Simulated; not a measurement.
# Se_F-Sr_Li (−1) in a 54-atom cell of LiF (Fm-3m), part 2 of 2

Aim: the structure, spin and electronic states of Se_F-Sr_Li in LiF (Fm-3m) with charge −1. The model is a cell of 54 host atoms with 1 F and 1 Li taken out and 1 Se and 1 Sr put in.

Plane-wave PAW DFT, PBEsol; relaxation and single points of a defect supercell at fixed charge in a uniform background.

So far: Set-up; Relaxation, PBEsol.

### 3. Levels and charges at this geometry

Level of this step: plane-wave PAW DFT, PBEsol; single point of a charged defect supercell on the structure relaxed with PBEsol; PAW set soft_1.

The relaxed structure is kept and the sampling changed to a 2×2×2 shifted mesh. This run also reports how far each state near the gap is spread, and the spin density at the nuclei.

The sampling is now a 2×2×2 shifted mesh.

The input, qm1_M1.point/input.yaml:

```yaml
crystal:
  checkpoint: "../qm1_M1.relax.run"
  host: checkpoint
total_charge: -1
basis:
  ecutwfc: 420
  xc_grid: 2
hamiltonian:
  xc: pbesol
  pseudopotentials: { kind: paw, paw: { folder: soft_1 }, xc_functional: pbe }
kpoints:
  mp_grid: { grid: [2, 2, 2], shift: [0.5, 0.5, 0.5] }
magnetization:
  spin_polarized: true
  initial_magnetization: 1
  spin_locking: { lock_magnetization: hard }
scf:
  occupations: { method: fermi_dirac, width: 0.01 }
  max_iter: 100
output:
  forces: true
  eigenvalues: true
  charged_corrections:
    epsilon: 2.09
    static_epsilon: 9.46
    defect_position: [0.416667, 0.583333, 0.583333]
  eigenstates: { localisation: true }
  populations: true
  efg: {}
  band_densities: [{ bands: [v1, v1] }, { bands: [c1, c1] }]
  write_density: true
  write_potential: true
  volumetric_format: npy
checkpoint:
  read: "../qm1_M1.relax.run"
  write: "../qm1_M1.point.run"
  compress: false
  write_wavefunctions: false
  write_every: 100000
```

Started as:

```bash
$ dft run input.yaml --threads 4 --pin off --max-ram 7536MiB --backend cpu --events-out ev --progress --plain --runs-dir out
```

Numbers of over 12 decimals in the logs are rounded to 6 here.

What it wrote:

```text
[...]
crystal.checkpoint: the structure is that of <dir>, a `relax` run, at its step 19: its result, under pbesol at a charge of -1 e; 54 atoms read, 0 with a starting moment; crystal.structure_sha256 for this input is
Sr: output.efg is read without spin–orbit coupling, which moves field gradients at and beside such atoms by some per cent and up to a factor of two; PAW files take it under magnetization.noncollinear and magnetization.spin_orbit
[...]
Crystal: 54 atoms, lattice volume = 434.138 Å³
Basis set: ecut = 420 eV, 8441 PW (Γ), exchange–correlation on 120×120×120 points (8 copies of the dense FFT grid, shifted against one another)
Bands: 198, of which v1, the nominal top of the filled ones, is band 144 counted from 1 (143 counted from 0)
Symmetry: 1 space group operations
[...]
k-points: 4 of 8 (time reversal used)
[...]
Stability of the state it starts from, as read at its close in the collinear treatment: not read negative (Ritz values of 1 − χ₀K, real part plus size of imaginary part, from 1.1 to 1.4, by its mixing steps under no symmetry); [...]
Starting moments: Σ|m| = 1 μB on 54 of 54 sites; this step starts from the density that it was given
[...]
iter 1 solved again at ethr=2.19e-6 eV; its pass at ethr=3.10e-3 eV (dr2=6.29e-3 eV) is discarded
[...]
SCF iter   7: F=-35072.207797 eV  HF=-35072.207797 eV  |F-HF|=6.34e-9  |Δ(HF+E_count)|=   1.89e-8  Δρ=1.20e-6 (↑1.00e-6 ↓1.20e-6)  dr2=1.72e-8  dr2_m=2.71e-10  M=1.000 μB ∫|m|=1.023 μB  ethr=3.48e-11  ⟨swp⟩=18.2  Hψ=13037  notcnv=0
SCF 1 converged in 7 iterations: F = -35072.207797 eV  dr2 = 1.72e-8
[...]
SCF converged after 7 iterations
[...]
Magnetization: 1.0000 μB (144.0000 up, 143.0000 down)
Absolute magnetization: 1.0217 μB (∫|ρ↑−ρ↓|, with the PAW one-centre terms)
[...]
Per-site moments (μB) at R_I (Å): [(0.0064754, 0.723607), (0.00049375, 0.806708), (0.000531928, 0.746742), [... 51 left out ...]
Free energy (F): -35072.207797 eV
[...]
Internal energy: -35072.207797 eV  (E = F + TS)
E sigma→0 (E₀):  -35072.207797 eV
Fermi energy:    10.712133 (↑ 10.857000, ↓ 8.670073) eV
[...]
--- Forces (eV/Å), atoms counted from 1 ---
  atom   1  Li    -0.03600017     0.00844554     0.00913911
  atom   2  F      0.01103061     0.00473296     0.00516914
  [... 9 atoms left out ...]
  atom  12  F      0.00056955    -0.01301808    -0.02164936
  [... 3 atoms left out ...]
  atom  16  F      0.00113374    -0.02128192    -0.01242707
  [... 11 atoms left out ...]
  atom  28  Se    -0.01971012     0.03118041     0.03031594
  atom  29  Li    -0.01493721    -0.01107439    -0.02125325
  atom  30  F     -0.01380647     0.01593435    -0.00860515
  [... 2 atoms left out ...]
  atom  33  Li    -0.01472517    -0.01964974    -0.01057391
  atom  34  F     -0.01464993    -0.00920266     0.01653638
  atom  35  Sr     0.05720128     0.02352573     0.02519895
  [... 11 atoms left out ...]
  atom  47  Li     0.01187497    -0.00151585    -0.00113246
  [... 3 atoms left out ...]
  atom  51  Li     0.01408138     0.00146370    -0.00142555
  [... 3 atoms left out ...]
  max |Σ_I F_I| component: 3.73e-5 eV/Å
--- PAW observables at the nuclei: V_zz in 10²¹ V/m², potentials from the cell's mean, atoms counted from 1 ---
  [... 22 lines on atoms farther from the defect left out ...]
  atom  12  F  V_zz =    -2.559099   η = 0.2388   by run symmetry: allowed
            electrostatic potential = -735.805484 V   contact ρ = 3115.256423 e/Å³   contact ρ_s (e/Å³): all electrons +0.152284, valence +0.161368
  [... 6 lines on atoms farther from the defect left out ...]
  atom  16  F  V_zz =    -2.560960   η = 0.2202   by run symmetry: allowed
[...]
atom  28  Se V_zz =    -4.813090   η = 0.1094   by run symmetry: allowed
[...]
atom  29  Li V_zz =    -0.230040   η = 0.1800   by run symmetry: allowed
[...]
atom  30  F  V_zz =    +2.371157   η = 0.7152   by run symmetry: allowed
[...]
atom  33  Li V_zz =    -0.233907   η = 0.0793   by run symmetry: allowed
[...]
atom  34  F  V_zz =    +2.395878   η = 0.6869   by run symmetry: allowed
[...]
atom  35  Sr V_zz =   -12.919970   η = 0.5693   by run symmetry: allowed
[...]
atom  47  Li V_zz =    -0.233435   η = 0.2087   by run symmetry: allowed
[...]
atom  51  Li V_zz =    -0.228284   η = 0.1884   by run symmetry: allowed
[...]
--- Charged-cell corrections in eV (Makov–Payne, q = -1.000 e, ε = 2.090 of the electrons, 9.460 with the ions) ---
[...]
E_corr1          = +1.314032  (monopole, q²α_M/2εL)
  F Makov-Payne    = n/a  (the rows are of the electrons' constant alone; dft place-levels tells what screens the charge)
[...]
--- Band table (eV; the first three rows and the last of 8) ---
[...]
[... further k-points left out ...]
--- Löwdin populations: 54 sites ---
  site symbol       q [e]    m [muB]
     0     Li      2.2703     0.0585
     1      F      7.7229     0.0009
  [... 9 atoms left out ...]
    11      F      7.7286     0.0031
  [... 3 atoms left out ...]
    15      F      7.7284     0.0031
  [... 11 atoms left out ...]
    27     Se     17.2244     0.0155
    28     Li      2.2663     0.0020
    29      F      7.7308     0.0074
  [... 2 atoms left out ...]
    32     Li      2.2662     0.0021
    33      F      7.7308     0.0075
    34     Sr      8.2937     0.1271
  [... 11 atoms left out ...]
    46     Li      2.2648     0.0012
  [... 3 atoms left out ...]
    50     Li      2.2647     0.0012
  [... 3 atoms left out ...]
  spilling = 0.007540 (of n_electrons = 287.000000)
--- Band densities, each state counted as filled ---
  window                                       electrons  max residual (eV)  cut levels
  bands: [v1, v1]                    1.000000 + 1.000000             4.9e-4           0
  bands: [c1, c1]                    1.000000 + 1.000000             3.5e-4           0
```

Elapsed: 59 s, on 4 threads of Arm Neoverse V1, shared host; peak memory 2.1 GiB; 3.9 min of CPU time.

Under PBEsol at a 2×2×2 shifted mesh the largest force component on this structure is 0.06 eV/Å.

States next to the filling edge at the first k-point, on the run's own zero (eigenstates.tsv). The participation number counts the atoms that a state is spread over, of 54; bands count from 0.

```tsv
spin	band	energy (eV)	occupation	participation	largest share on	share
down	137	2.158	1.00	5.8	F18	0.29
down	138	2.383	1.00	4.6	F18	0.40
down	139	2.761	1.00	3.0	F54	0.48
down	140	5.905	1.00	3.2	Se28	0.54
down	141	5.916	1.00	3.2	Se28	0.54
down	142	6.108	1.00	2.9	Se28	0.57
down	143	11.231	0.00	25.4	Li23	0.09
down	144	11.952	0.00	8.4	Sr35	0.32
down	145	12.070	0.00	8.2	Sr35	0.32
down	146	12.133	0.00	21.7	Sr35	0.17
down	147	12.467	0.00	38.4	Sr35	0.05
up	138	2.362	1.00	4.7	F18	0.40
up	139	2.694	1.00	3.0	F54	0.50
up	140	5.890	1.00	3.2	Se28	0.54
up	141	5.910	1.00	3.2	Se28	0.54
up	142	6.070	1.00	2.9	Se28	0.57
up	143	10.099	1.00	9.3	Li23	0.18
up	144	11.675	0.00	16.8	Sr35	0.21
up	145	11.769	0.00	7.0	Sr35	0.34
up	146	11.951	0.00	17.4	Sr35	0.20
up	147	12.383	0.00	39.4	Sr35	0.06
up	148	12.497	0.00	44.6	Sr35	0.06
```

Under PBEsol at the first k-point of a 2×2×2 shifted mesh, the highest filled state is spin up, spread over 9 of 54 atoms, and the lowest empty one, 1.13 eV above it, is spin down, spread over 25 of 54 atoms.

Valence electrons by atom (Löwdin), nearest atoms first, with the excess over far atoms of the same element, which can also hold differences between inequivalent host sites (the log counts sites from 0):

```tsv
atom	distance from the centre (Å)	electrons	excess
Se28	1.19	17.224	-
Sr35	1.46	8.294	-
Li51	2.31	2.265	0.035
Li47	2.32	2.265	0.035
Li33	2.37	2.266	0.036
Li29	2.37	2.266	0.037
F34	2.44	7.731	0.006
F30	2.44	7.731	0.006
```

The largest moments in the atoms' spheres: Sr35 0.06, F36 0.03, Li23 0.03, Li31 0.03, F18 0.02, F14 0.01 μB.

Contact couplings A = (2/3) μ0 ge μB gN μN ρs / (2S h), for each element's most abundant magnetic isotope:

```tsv
atom	isotope	distance from the centre (Å)	contact spin density (e/Å³)	A (MHz)
F36	19F	4.24	1.46	911.8
F18	19F	3.57	0.650	405.3
F6	19F	4.11	0.642	400.2
F14	19F	4.12	0.636	396.4
F4	19F	4.09	0.271	168.7
Sr35	87Sr	1.46	5.83	-167.8
F8	19F	4.08	0.258	161.1
F34	19F	2.44	0.189	117.8
F30	19F	2.44	0.186	115.9
Li23	7Li	3.82	0.412	106.1
```

Spin density in the bc plane at fractional x = 0.417, through the centre, with atoms of Li within 0.45 Å of it.

Ten even steps from '_' (-0.001 e/Å³) to '@' (0.066 e/Å³), each cell a mean:
```
________________________________________________
____________________________..::::::..__________
____________________________..--++++--__________
______________________________--**%%**::________
______________________________..++@@@@**::______
________________________________::**@@@@**--..__
____________________________....__::**@@%%++::__
______________________________::::__::++**++::__
..______________________________::..__..----::__
__________________________________..______....__
________________________________________________
________________________________________________
________________________________________________
________________________________________________
________________________________________________
________________________________________________
________________________________________________
________________________________________________
________________________________________________
________________________________________________
________________________________________________
________________________________________________
________________________________________________
______________________________..________________
```
Columns run along b (8.5 Å), rows up along c (8.5 Å). Atoms in or near the plane, at fractional coordinates: Li at (0.02, 0.66), Li at (0.66, 0.02).

Electrostatic potential energy in the bc plane at fractional x = 0.417, through the centre, with atoms of Li within 0.45 Å of it. With pseudopotentials it is smooth inside the atoms' cores, unlike the true potential.

Ten even steps from '0' (-12 eV) to '9' (9 eV), each cell a mean:
```
168997303789985104899730
368447755788898646898873
778303888888688888996787
889722899999778899998689
999987899999877789999999
899988899999865568999988
689987778999863125899864
158998768999874002689840
027999877776775201578861
136899998731257543578885
777779999721115776677898
999858999941212788887689
999988999973111799999889
999998889997423799999889
899997557999977899999877
589997302799998889999753
168998510589998778999850
147889853589999877898873
668726987788899988872377
888832899998579998982049
999987899999878999997459
999987789999987789999888
899986458999973268998766
589986115899971016898621
```
Columns run along b (8.5 Å; values clipped at the 3rd and 97th percentile), rows up along c (8.5 Å). Atoms in or near the plane, at fractional coordinates: Li at (0.02, 0.66), Li at (0.66, 0.02).

Valence density in the bc plane at fractional x = 0.417, through the centre, with atoms of Li within 0.45 Å of it. It is the smooth field of the valence electrons, not physical close to the nuclei.

Ten even steps from '_' (0.0 e/Å³) to '@' (2.4 e/Å³), each cell a mean:
```
..__......____::..____....____::--____________--
____::==++::________..::::..__________..::..____
____..++%%++..________::--::..________..----..__
______::++++::________..::::..________..::--::__
________..::..__________......__________......__
__________________________........______________
____________________________::--::..____________
::__________________..______::====::..________--
**..______________..::::......--==--..________::
..........________..------::....::::........____
____..::--..______..--**##==::..____....::::..__
______::--::..____..::++@@##--..______..::--::__
______..::::..______..--++**--::________..::::..
__________..__________..::----..____________..__
________________________........________________
______________::..____________________________..
::____________::::____________________________::
..__..::::..__________....____________..::..____
____..--++--..______..::--..__________::++++::__
______::==++::________::==--..________..++%%==..
________::--::________..::--..__________::====..
__________....____________....____________......
____________________________....________________
____________..::____________..++::__________..::
```
Columns run along b (8.5 Å), rows up along c (8.5 Å). Atoms in or near the plane, at fractional coordinates: Li at (0.02, 0.66), Li at (0.66, 0.02).

From the caveats of place-levels on the PBEsol run of this state at a 2×2×2 shifted mesh, each cut to its opening words:

- charge −1 (1 μB): its alignment with the host at atomic sites is doubtful: the cell is too small to show whether the defect's potential has decayed: take a larger one
- charge −1 (1 μB): the far atoms show a dipole or second moment of the defect's charge, for which the correction takes or leaves out 2.891 eV: further moments aren't read, and [...]

### 4. Summary of results

```
charge                                                                 : −1
total moment                                                           : 1.00 μB, locked in the input
energy gained in the first finished relaxation of this state as set up : 11.23 eV, from the randomly displaced start
largest displacement from the ideal sites                              : 0.98 Å
atoms nearest to the centre                                            : Se 1.19, Sr 1.46, Li 2.31, Li 2.32, Li 2.37, Li 2.37 Å
highest filled state at the first k-point                              : spin up, spread over 9 of 54 atoms
lowest empty state at the first k-point                                : 1.13 eV above it, spin down, spread over 25 of 54 atoms
largest contact hyperfine coupling                                     : 912 MHz (19F, F36)
```

**Reading.** At charge −1 the cell relaxes by 11.23 eV from its start (a figure that depends in part on that start) in its first finished relaxation; after the last one (PBEsol) atoms stand up to 0.98 Å from the ideal sites; at the first k-point the highest filled state is spread over 9 of 54 atoms and the lowest empty one lies 1.13 eV above it. place-levels (PBEsol) holds charge −1 at 1 μB, and puts (0/−1) at 9.13 eV above the valence top, with a gap of 9.06 eV. The energy fell by 11.226 eV from the randomly displaced start; against the sites as typed, F18 ends farthest off, by 0.98 Å, once the mean shift is taken out. Against a neutral run at the same places, place-levels reads the difference in charge as narrow (0.97 Å where it is widest against the cell, wide from 1.20 Å); the carrier so read can be that of either run. Limits: the images are only 8.5 Å apart; PBEsol makes the gap too small and tends to spread out bound carriers.

[Logs are printed without paths, hosts, clocks, repeated set-up lines and the standing remarks that a program may print on its own settings, such as how far it seeks lower states.]

[Hosts, paths, dates, database ids (printed as entryN), source tags and the programs' standing remarks are cut or masked in the printed files.]

[A defect's name tells the site on which it was built; relaxed atoms can leave that site.]

[For some hosts the program warned that the k-mesh of the response run may be too coarse for force constants and the static dielectric constant; such warnings are not shown here.]
